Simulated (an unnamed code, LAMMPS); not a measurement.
**What do other settings change for ionic liquid MMIM+ methanesulfonate with water at 350 K (132 atoms)?**

Density of this cell: 1.25 g/cm³. The cell holds 132 atoms: 30 C, 10 N, 68 H, 5 S and 19 O. Its edges and angles: a = 11.116 Å, b = 11.116 Å, c = 11.116 Å, α = 90.0°, β = 90.0°, γ = 90.0°. 5 MMIM+, 5 methanesulfonate, 4 H2O placed at random, at 1.25 g/cm³; overlaps pushed apart, then 10 ps at 700 K with MMFF94 bonds, angles, torsions, charges and radii (Halgren, J. Comput. Chem. 17, 490 (1996)) in harmonic and 12-6 forms; SPC/E water (Berendsen, Grigera and Straatsma, J. Phys. Chem. 91, 6269 (1987)); charges of ions scaled by 0.8. Snapshot after 30 ps at 350 K and fixed volume.

Geometry: as built.

Reference run: Kohn-Sham DFT, PBE+D4, PAW (set soft_2), plane waves (unnamed code), cutoff 420 eV, Γ point, fixed occupations.

- r.m.s. force component: 1.096 eV/Å
- pressure: 2.839 GPa
- gap (highest filled to lowest empty level): 2.908 eV
- SCF cycles: 10
- time: 7.3 s on 8 threads of Intel Xeon Platinum 8488C (Sapphire Rapids), shared host

Q: Estimate how much each variant changes the results, and its time and memory.
- cutoff 350 eV
- support functions high
- functional r2SCAN+D4 (500 eV)
- functional PBE0+D4
- functional BLYP+D4
- accuracy high

Each row is set against the plane-wave reference (Kohn-Sham DFT, PBE+D4, PAW (set soft_2), plane waves; r.m.s. force component 1.10 eV/Å). Energies are set beside the reference only for runs with its functional, potentials and electron count. The program adds a Pulay correction for the finite basis to its stress, so pressure follows the cutoff otherwise than in a code without one. Times are for 8 threads of Intel Xeon Platinum 8488C (Sapphire Rapids), shared host. The reference's time includes ELF and grids, which some other runs skip.

| run | Δ force, r.m.s. (meV/Å) | share of r.m.s. force (%) | Δ energy (meV/atom) | Δ pressure (GPa) | Δ gap (eV) | cycles | time | host memory (GiB) |
| --- | --- | --- | --- | --- | --- | --- | --- | --- |
| reference | - | - | - | - | - | 10 | 7.3 s | 1.7 |
| cutoff 350 eV | 21.2 | 1.93 | 29.5 | 0.143 | 0.0052 | 10 | 5.8 s | 1.5 |
| support functions high | 5.77 | 0.526 | -4.13 | -0.0368 | -6.0e-4 | 19 | 2.7 min | 8.7 |
| functional r2SCAN+D4 (500 eV) | 207 | 18.9 | - | -2.22 | 0.491 | 10 | 19 s | 4.1 |
| functional PBE0+D4 | 311 | 28.4 | - | -3.17 | 2.55 | 19 | 72 s | 3.7 |
| functional BLYP+D4 | 128 | 11.7 | - | 0.107 | 0.0356 | 17 | 12 s | 1.7 |
| accuracy high | 0.015 | 0.0014 | 0 | 0 | 0 | 13 | 6.8 s | 1.9 |

Among the changes of functional, dispersion, potentials or spin set against this reference, functional PBE0+D4 moves the forces most, by 311 meV/Å r.m.s. (28 %). Among numerical settings the force difference runs from 0.015 meV/Å (accuracy high) to 21 meV/Å (cutoff 350 eV). At 132 atoms the run with support functions high takes roughly 22 times the time of plane waves (whose run also made extra analyses, so the like-for-like ratio is larger), in 19 SCF cycles against 10. In energy the support functions at preset levels lie below plane waves at 420 eV. Their grid holds more waves than that cutoff, so part of the difference is likely the reference's own basis error. The gap changes by +2.55 eV with PBE0 (besides, the parameters of the dispersion term change with the functional). 

[Hosts, paths, dates, database ids (printed as entryN), source tags and the programs' standing remarks are cut or masked in the printed files.]

[The MMFF94 radii named for the starting cell were scaled by 0.96; in molecules described by MMFF94, hydrogen bound to N, O or S took a small fixed 12-6 site in their place.]
